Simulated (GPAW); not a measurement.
Consider I (Fmmm).

```cif
data_structure
_symmetry_space_group_name_H-M 'P 1'
_symmetry_Int_Tables_number 1
_cell_length_a 4.5698
_cell_length_b 4.4825
_cell_length_c 3.2252
_cell_angle_alpha 70.584
_cell_angle_beta 67.686
_cell_angle_gamma 41.731
_cell_volume 40.55
loop_
_atom_site_label
_atom_site_type_symbol
_atom_site_fract_x
_atom_site_fract_y
_atom_site_fract_z
_atom_site_occupancy
I1 I 0.00000 0.00000 0.00000 1
```

Absorber: atom 1, with 4 I at 3.23 Å (square planar, site symmetry mmm). Method: GPAW, LDA, excited-electron core hole (neutral cell), 7-atom cell with 6.5 Å between holes, 4×4×4 k points, dipole transitions, Gaussian full width 10.6 eV.

This is not the structure that I takes at ambient pressure and room temperature (space group No. 64); it is a model or a phase of other conditions.

**Question.** What does the I K edge look like?

Main maxima up to 28 eV above the zero (height): 20.2 eV (1.37). A K edge sees empty p states on the absorber. 

The I K spectrum (energy from the lowest empty level; intensity scaled to a mean of 1 over the first 20 eV; polarised curves are means over the symmetry-equivalent atoms):

| E (eV) | isotropic | ε ∥ x | ε ∥ y | ε ∥ z |
| --- | --- | --- | --- | --- |
| -2.0 | 0.31 | 0.38 | 0.44 | 0.10 |
| -1.0 | 0.37 | 0.44 | 0.51 | 0.16 |
| 0.0 | 0.43 | 0.50 | 0.56 | 0.22 |
| 1.0 | 0.49 | 0.55 | 0.60 | 0.31 |
| 2.0 | 0.54 | 0.59 | 0.64 | 0.41 |
| 3.0 | 0.60 | 0.63 | 0.66 | 0.51 |
| 4.0 | 0.66 | 0.68 | 0.69 | 0.63 |
| 5.0 | 0.73 | 0.73 | 0.72 | 0.74 |
| 6.0 | 0.80 | 0.78 | 0.77 | 0.84 |
| 7.0 | 0.86 | 0.84 | 0.82 | 0.93 |
| 8.0 | 0.93 | 0.91 | 0.89 | 1.00 |
| 9.0 | 1.00 | 0.98 | 0.96 | 1.05 |
| 10.0 | 1.06 | 1.05 | 1.04 | 1.09 |
| 11.0 | 1.12 | 1.11 | 1.11 | 1.12 |
| 12.0 | 1.17 | 1.17 | 1.18 | 1.15 |
| 13.0 | 1.21 | 1.22 | 1.24 | 1.17 |
| 14.0 | 1.25 | 1.26 | 1.29 | 1.20 |
| 15.0 | 1.28 | 1.30 | 1.32 | 1.23 |
| 16.0 | 1.31 | 1.33 | 1.35 | 1.26 |
| 17.0 | 1.34 | 1.35 | 1.37 | 1.29 |
| 18.0 | 1.36 | 1.37 | 1.39 | 1.31 |
| 19.0 | 1.37 | 1.38 | 1.39 | 1.33 |
| 20.0 | 1.37 | 1.38 | 1.39 | 1.35 |
| 21.0 | 1.37 | 1.38 | 1.38 | 1.36 |
| 22.0 | 1.36 | 1.37 | 1.36 | 1.36 |
| 23.0 | 1.35 | 1.35 | 1.34 | 1.35 |
| 24.0 | 1.33 | 1.33 | 1.32 | 1.34 |
| 25.0 | 1.31 | 1.31 | 1.29 | 1.32 |
| 26.0 | 1.29 | 1.29 | 1.27 | 1.30 |
| 27.0 | 1.27 | 1.27 | 1.25 | 1.28 |
| 28.0 | 1.25 | 1.25 | 1.24 | 1.27 |
| 29.0 | 1.24 | 1.24 | 1.23 | 1.25 |
| 30.0 | 1.23 | 1.23 | 1.22 | 1.24 |
| 31.0 | 1.22 | 1.22 | 1.22 | 1.23 |
| 32.0 | 1.21 | 1.20 | 1.21 | 1.22 |

The script folds with a Gaussian, whereas the core hole's own line is a Lorentzian, so the onset is too steep and the first peak too high. The primitive cell holds an odd number of electrons, so a spin-paired run has to come out metallic; that is right for a metal, but some such compounds are magnetic or distorted insulators. Lifetime broadening is put in by hand, and intensities beyond about 20 eV depend on it and on the partial waves. The structure is a computed Materials Project entry and may be a hypothetical form.

Measured cost of the runs behind these results (GPAW, LDA, I, cutoff 430 eV), all on 4 MPI ranks of Arm Neoverse V2, shared host:

| run | atoms | k-mesh | spectrum's k-mesh | empty bands | core hole | wall time |
| --- | --- | --- | --- | --- | --- | --- |
| SCF | 1 | 8×8×8 | – | – | – | 4.5 s |
| core-level spectrum | 7 | 4×4×4 | 4×4×4 | 171 | XCH | 2.9 min |

[Banner, clock and machine lines of the logs are left out without a mark of their own.]

[Logs are printed without paths, hosts, clocks, repeated set-up lines and the standing remarks that a program may print on its own settings, such as how far it seeks lower states.]

[Hosts, paths, dates, database ids (printed as entryN), source tags and the programs' standing remarks are cut or masked in the printed files.]

[Lists of maxima count a maximum above −3 eV only where it reaches 4 % of the highest in the window and stands out from its surroundings by 2 % of it (1.5 % where it reaches 55 %); shoulders and weaker maxima are passed over, and of the rest the first, up to two pre-edge ones and the few strongest are named.]
